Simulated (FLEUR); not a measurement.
# GdBi: which magnetic order is lowest

Wanted: the moments of GdBi and the energy of each order that was tried.

Calculated with FLEUR MaX-R8.1; PBE with U = 6 eV on Gd f; all-electron FLAPW, Dirac cores, scalar-relativistic bands.

## (1) The structure

The structure is cubic, space group Fm-3m (No. 225). The conventional cell has a = 6.388 Å, b = 6.388 Å, c = 6.388 Å, α = 90.00°, β = 90.00°, γ = 90.00°. Gd has 6 Bi at 3.19 Å nearest. Nearest to Bi lie 6 Gd at 3.19 Å. Farther neighbours are not listed.

The cell comes from a database of computed structures and need not be the stable phase.

## (2) Order 1, typed as ferro +

The parallel start comes first: it shows whether parallel moments hold. The U counters the self-interaction that shrinks the moments of a localised shell.

The file n_mmp_mat seeds the f occupations with whole cubic orbitals by Hund's first rule, so that the U acts from the first pass. inpgen writes inp.xml from crystal.txt; cutoffs, mixing, functional, smearing and local orbitals are then set in the file. The k list default-1 (kpts.xml, not shown) is a Γ-centred 6×6×6 mesh; where the ranks do not divide the number of points, some are split in two of half the weight.

Input file inp.xml:

```
<?xml version="1.0" encoding="UTF-8" standalone="no"?>
<fleurInput fleurInputVersion="0.39">
   <comment>
      GdBi
   </comment>
   <calculationSetup>
      <cutoffs Kmax="3.6" Gmax="10.8" GmaxXC="10.8" numbands="0"/>
      <scfLoop itmax="130" minDistance="0.0001" maxIterBroyd="15" imix="Anderson" alpha="0.05" precondParam="0.0" spinf="2.0" sdNocoIR="T"/>
      <coreElectrons ctail="T" frcor="F" kcrel="0" coretail_lmax="0"/>
      <xcFunctional name="pbe" relativisticCorrections="F"/>
      <magnetism jspins="2"/>
      <soc l_soc="F" theta="0.0" phi="0.0" spav="F"/>
      <expertModes spex="0" secvar="F"/>
      <geometryOptimization l_f="F" forcealpha="1.0" forcemix="BFGS" epsdisp="0.00001" epsforce="0.00001"/>
      <ldaU l_linMix="F" mixParam="0.05" spinf="1.0"/>
   </calculationSetup>
   <cell>
      <bzIntegration valenceElectrons="33.0" mode="hist" fermiSmearingEnergy="0.00110248">
         <kPointListSelection listName="default-1"/>
         <xi:include xmlns:xi="http://www.w3.org/2001/XInclude" href="kpts.xml"> </xi:include>
      </bzIntegration>
      <xi:include xmlns:xi="http://www.w3.org/2001/XInclude" href="sym.xml"> </xi:include>
      <bulkLattice scale="1.0">
         <bravaisMatrix>
            <row-1>    0.0000000000000000     6.0360663268281591     6.0360663268281591</row-1>
            <row-2>    6.0360663268281591     0.0000000000000000     6.0360663268281591</row-2>
            <row-3>    6.0360663268281591     6.0360663268281591     0.0000000000000000</row-3>
         </bravaisMatrix>
      </bulkLattice>
   </cell>
   <atomSpecies>
      <species name="Gadolinium7.001" element="Gd" atomicNumber="64">
         <mtSphere radius="2.8" gridPoints="925" logIncrement="0.014"/>
         <atomicCutoffs lmax="10" lnonsphr="8"/>
         <electronConfig flipSpins="F">
            <coreConfig>(1s1/2) (2s1/2) (2p1/2) (2p3/2) (3s1/2) (3p1/2) (3p3/2) (4s1/2) (3d3/2) (3d5/2) (4p1/2) (4p3/2) (4d3/2) (4d5/2)</coreConfig>
            <valenceConfig>(5s1/2) (5p1/2) (5p3/2) (6s1/2) (4f5/2) (4f7/2) (5d3/2) (5d5/2)</valenceConfig>
            <stateOccupation state="(4f5/2)" spinUp="2.5005" spinDown="0.4995"/>
            <stateOccupation state="(4f7/2)" spinUp="4.0" spinDown="0.0"/>
            <stateOccupation state="(5d3/2)" spinUp="0.4" spinDown="0.0"/>
            <stateOccupation state="(5d5/2)" spinUp="0.6" spinDown="0.0"/>
         </electronConfig>
         <energyParameters s="6" p="6" d="5" f="4"/>
         <ldaU l="3" U="6.0" J="0.0" l_amf="F"/>
         <lo type="SCLO" l="0" n="5" eDeriv="0"/>
         <lo type="SCLO" l="1" n="5" eDeriv="0"/>
      </species>
      <species name="Bismuth (Bi)" element="Bi" atomicNumber="83">
         <mtSphere radius="2.8" gridPoints="925" logIncrement="0.015"/>
         <atomicCutoffs lmax="10" lnonsphr="8"/>
         <electronConfig flipSpins="F">
            <coreConfig>(1s1/2) (2s1/2) (2p1/2) (2p3/2) (3s1/2) (3p1/2) (3p3/2) (4s1/2) (3d3/2) (3d5/2) (4p1/2) (4p3/2) (5s1/2) (4d3/2) (4d5/2) (5p1/2) (5p3/2) (4f5/2) (4f7/2)</coreConfig>
            <valenceConfig>(6s1/2) (5d3/2) (5d5/2) (6p1/2) (6p3/2)</valenceConfig>
            <stateOccupation state="(6p1/2)" spinUp="0.500000" spinDown="0.500000"/>
            <stateOccupation state="(6p3/2)" spinUp="1.000000" spinDown="1.000000"/>
         </electronConfig>
         <energyParameters s="6" p="6" d="6" f="5"/>
         <lo type="SCLO" l="2" n="5" eDeriv="0"/>
      </species>
   </atomSpecies>
   <atomGroups>
      <atomGroup species="Gadolinium7.001">
         <relPos label="                   1">.0000000000 .0000000000 .0000000000</relPos>
         <force calculate="T" relaxXYZ="TTT"/>
      </atomGroup>
      <atomGroup species="Bismuth (Bi)">
         <relPos label="                   2">1.000/2.000 1.000/2.000 1.000/2.000</relPos>
         <force calculate="T" relaxXYZ="TTT"/>
      </atomGroup>
   </atomGroups>
   <output dos="F" band="F" slice="F">
      <bandDOS minEnergy="-.5*Htr" maxEnergy="0.5*Htr" sigma="0.015" storeEVData="T"/>
      <plotting iplot="0" polar="F">
         <plot TwoD="T" vec1="  1.0  0.0  0.0" vec2="  0.0  1.0  0.0" vec3="  0.0  0.0  1.0" zero="  0.0  0.0  0.0" file="plot"/>
      </plotting>
      <moessbauerParams electricFieldGradient="F" isomerShift="F" coreHyperfine="F" valenceHyperfine="F"/>
   </output>
</fleurInput>
```

Input file crystal.txt:

```
GdBi
&input film=F cartesian=F /
0.00000000000  3.19414874370  3.19414874370
3.19414874370  0.00000000000  3.19414874370
3.19414874370  3.19414874370  0.00000000000
1.8897261246
1.0 1.0 1.0

2
64 0.00000000000  0.00000000000  0.00000000000 : 7.001
83 0.50000000000  0.50000000000  0.50000000000

&kpt div1=6 div2=6 div3=6 gamma=T /
```

Started as:

```
OMP_NUM_THREADS=1 inpgen -f crystal.txt > inpgen.log  # inp.xml is then edited as shown
OMP_NUM_THREADS=1 mpirun -n 4 fleur_MPI > fleur.log
```

The program printed:

```text
Welcome to FLEUR        (www.flapw.de)
      MaX-Release 8.1          (www.max-centre.eu)

 ========== k-point set info ==========
 Selected k-point list: default-1
 k-point list type: mesh
 6 x 6 x 6
 Number of k points: 16

 ------------Calculation Setup---------------------------
 Number of MPI-tasks      :            4
 Number of PE/node        :            4
 Number of OMP-threads    :            1
 k-points in parallel     :            4
 pe's per k-point         :            1
 No of k-point loops      :            4
 Eigenvalue solver        :       lapack
 Number of basis functions:          375
 Approximate size of matrices (H+S) per k-point:         0.002 GB
 --------------------------------------------------------
 Iteration:     1   Distance:      19.55746706 me/bohr^3
 Iteration:     2   Distance:      18.70224371 me/bohr^3
 Iteration:     3   Distance:       4.27709022 me/bohr^3
 Iteration:     4   Distance:       2.01604063 me/bohr^3
 Iteration:     5   Distance:       0.89403818 me/bohr^3
 Iteration:     6   Distance:       0.17174692 me/bohr^3
 Iteration:     7   Distance:       0.14951105 me/bohr^3
 Iteration:     8   Distance:       0.05754402 me/bohr^3
 Iteration:     9   Distance:       0.02814511 me/bohr^3
 Iteration:    10   Distance:       0.03105157 me/bohr^3
 Iteration:    11   Distance:       0.00654707 me/bohr^3
 Iteration:    12   Distance:       0.00203709 me/bohr^3
 Iteration:    13   Distance:       0.00152318 me/bohr^3
 Iteration:    14   Distance:       0.00026420 me/bohr^3
 Iteration:    15   Distance:       0.00023140 me/bohr^3
 Iteration:    16   Distance:       0.00022036 me/bohr^3
 Iteration:    17   Distance:       0.00013143 me/bohr^3
 Iteration:    18   Distance:       0.00004347 me/bohr^3

 ********************************************************************
 Run finished successfully
 Stop message:
   all done
 ********************************************************************

--- out.xml (last complete iteration) ---
<iteration numberForCurrentRun="   18" overallNumber="   18">
         [... left out ...]
         <bandgap value="0.0000000000" units="eV"/>
         <sumValenceSingleParticleEnergies value="-10.2662344288" units="Htr"/>
         <FermiEnergy value="0.2761481290" units="Htr"/>
         <valenceDensity>
            <mtCharges spin="1">
               <mtCharge atomType="1" total="11.4897045" s="1.0728909" p="2.9849709" d="0.4558563" f="6.9741637"/>
               <mtCharge atomType="2" total="6.7354719" s="0.7684601" p="0.9903551" d="4.9699055" f="0.0052561"/>
            </mtCharges>
            <mtCharges spin="2">
               <mtCharge atomType="1" total="4.4084017" s="1.0648772" p="2.9651910" d="0.3467641" f="0.0296158"/>
               <mtCharge atomType="2" total="6.8019929" s="0.7734659" p="1.0566720" d="4.9662716" f="0.0044191"/>
            </mtCharges>
            <spinDependentCharge spin="1" total="20.0263425" interstitial="1.8011661" mtSpheres="18.2251765"/>
            <spinDependentCharge spin="2" total="12.9736575" interstitial="1.7632628" mtSpheres="11.2103946"/>
            <totalCharge value="33.0000000000"/>
         </valenceDensity>
         [... left out ...]
         <allElectronCharges>
            <spinDependentCharge spin="1" total="77.0263425" interstitial="1.8015148" mtSpheres="75.2248277"/>
            <spinDependentCharge spin="2" total="69.9736574" interstitial="1.7636142" mtSpheres="68.2100432"/>
            <totalCharge value="146.9999999778"/>
         </allElectronCharges>
         <magneticMomentsInMTSpheres units="muBohr">
            <globalMagMoment atomType="1" vec="0.00000   0.00000   7.08130"/>
            <localMagMoment atomType="1" vec="0.00000   0.00000   7.08130"/>
            <globalMagMoment atomType="2" vec="0.00000   0.00000  -0.06652"/>
            <localMagMoment atomType="2" vec="0.00000   0.00000  -0.06652"/>
         </magneticMomentsInMTSpheres>
         <moessbauerParams unitsHFF="kG" unitsIS="e/bohr^3" unitsEFG="Htr/bohr^2">
         </moessbauerParams>
         <totalEnergy value="   -32862.1797276876" units="Htr">
            <sumOfEigenvalues value="   -20315.6433225042">
               <coreElectrons value="-20305.3770880754"/>
               <valenceElectrons value="-10.2662344288"/>
            </sumOfEigenvalues>
            <densityCoulombPotentialIntegral value="-57014.8633473495"/>
            <densityEffectivePotentialIntegral value="-57864.1476590791"/>
            <chargeDenXCDenIntegral value="-649.1908024728"/>
            <FockExchangeEnergyValence value="0.0000000000"/>
            <FockExchangeEnergyCore value="0.0000000000"/>
            <atomTypeDependentContributions atomType="1">
               <electronNucleiInteractionDifferentMTs value="13840.6570601130"/>
               <MadelungTerm value="-30.7307813803"/>
            </atomTypeDependentContributions>
            <atomTypeDependentContributions atomType="2">
               <electronNucleiInteractionDifferentMTs value="27350.2961870973"/>
               <MadelungTerm value="-33.1436279772"/>
            </atomTypeDependentContributions>
            <dftUCorrection value="-0.7660684529"/>
            <tkbTimesEntropy value="0.0000582697"/>
            <freeEnergy value="-32862.1797859573"/>
            <extrapolationTo0K value="-32862.1797568224"/>
         </totalEnergy>
         <ldaUDensityMatrix>
            <densityMatrixFor spin="1" atomType="1" uIndex="1" l="3" U="6.00000000" J="0.00000000">
               (+0.99658,+0.00000) (+0.00000,+0.00000) (+0.00000,+0.00000) (+0.00000,+0.00000) (+0.00051,+0.00000) (+0.00000,+0.00000) (+0.00000,+0.00000)
               (+0.00000,+0.00000) (+0.99569,+0.00000) (+0.00000,+0.00000) (+0.00000,+0.00000) (+0.00000,+0.00000) (+0.00024,+0.00000) (+0.00000,+0.00000)
               (+0.00000,+0.00000) (+0.00000,+0.00000) (+0.99632,+0.00000) (+0.00000,+0.00000) (+0.00000,+0.00000) (+0.00000,+0.00000) (+0.00051,+0.00000)
               (+0.00000,+0.00000) (+0.00000,+0.00000) (+0.00000,+0.00000) (+0.99698,+0.00000) (+0.00000,+0.00000) (+0.00000,+0.00000) (+0.00000,+0.00000)
               (+0.00051,+0.00000) (+0.00000,+0.00000) (+0.00000,+0.00000) (+0.00000,+0.00000) (+0.99632,+0.00000) (+0.00000,+0.00000) (+0.00000,+0.00000)
               (+0.00000,+0.00000) (+0.00024,+0.00000) (+0.00000,+0.00000) (+0.00000,+0.00000) (+0.00000,+0.00000) (+0.99569,+0.00000) (+0.00000,+0.00000)
               (+0.00000,+0.00000) (+0.00000,+0.00000) (+0.00051,+0.00000) (+0.00000,+0.00000) (+0.00000,+0.00000) (+0.00000,+0.00000) (+0.99658,+0.00000)
            </densityMatrixFor>
            <densityMatrixFor spin="2" atomType="1" uIndex="1" l="3" U="6.00000000" J="0.00000000">
               (+0.00541,+0.00000) (+0.00000,+0.00000) (+0.00000,+0.00000) (+0.00000,+0.00000) (+0.00202,+0.00000) (+0.00000,+0.00000) (+0.00000,+0.00000)
               (+0.00000,+0.00000) (+0.00155,+0.00000) (+0.00000,+0.00000) (+0.00000,+0.00000) (+0.00000,+0.00000) (+0.00125,+0.00000) (+0.00000,+0.00000)
               (+0.00000,+0.00000) (+0.00000,+0.00000) (+0.00437,+0.00000) (+0.00000,+0.00000) (+0.00000,+0.00000) (+0.00000,+0.00000) (+0.00202,+0.00000)
               (+0.00000,+0.00000) (+0.00000,+0.00000) (+0.00000,+0.00000) (+0.00697,+0.00000) (+0.00000,+0.00000) (+0.00000,+0.00000) (+0.00000,+0.00000)
               (+0.00202,+0.00000) (+0.00000,+0.00000) (+0.00000,+0.00000) (+0.00000,+0.00000) (+0.00437,+0.00000) (+0.00000,+0.00000) (+0.00000,+0.00000)
               (+0.00000,+0.00000) (+0.00125,+0.00000) (+0.00000,+0.00000) (+0.00000,+0.00000) (+0.00000,+0.00000) (+0.00155,+0.00000) (+0.00000,+0.00000)
               (+0.00000,+0.00000) (+0.00000,+0.00000) (+0.00202,+0.00000) (+0.00000,+0.00000) (+0.00000,+0.00000) (+0.00000,+0.00000) (+0.00541,+0.00000)
            </densityMatrixFor>
         </ldaUDensityMatrix>
         <ldaUDensityMatrixConvergence>
            <distance spin="1" distance="0.000000"/>
            <distance spin="2" distance="0.000000"/>
         </ldaUDensityMatrixConvergence>
         <densityConvergence units="me/bohr^3">
            <chargeDensity spin="1" distance="0.0000324473"/>
            <chargeDensity spin="2" distance="0.0000253517"/>
            <overallChargeDensity distance="0.0000387479"/>
            <spinDensity distance="0.0000434704"/>
         </densityConvergence>
      </iteration>
```

Elapsed: 17 s, on 4 MPI ranks of Intel Xeon Platinum 8375C at 2.90GHz (Ice Lake), shared host; peak memory 0.28 GiB; 66 s of CPU time.

Numbers from this step:

```
free energy                                                       : -894225.4670 eV
program's band gap on this mesh (in a metal only a level spacing) : 0 eV
magnetization                                                     : 7.053 μB
final state                                                       : ferromagnetic, with opposed induced moments
largest moment                                                    : 7.081 μB
```

After 18 cycles the largest moment stands at 7.08 μB.

(Part 1 of 3 ends here.)

[Logs and program files are shortened in this print: banners, set-up blocks, solver, clock and traceback lines can be left out without a mark of their own.]

[Logs are printed without paths, hosts, clocks, repeated set-up lines and the standing remarks that a program may print on its own settings, such as how far it seeks lower states.]

[Hosts, paths, dates, database ids (printed as entryN), source tags and the programs' standing remarks are cut or masked in the printed files.]

[Where a cell is said to come from a database of computed structures, the database is the Materials Project.]
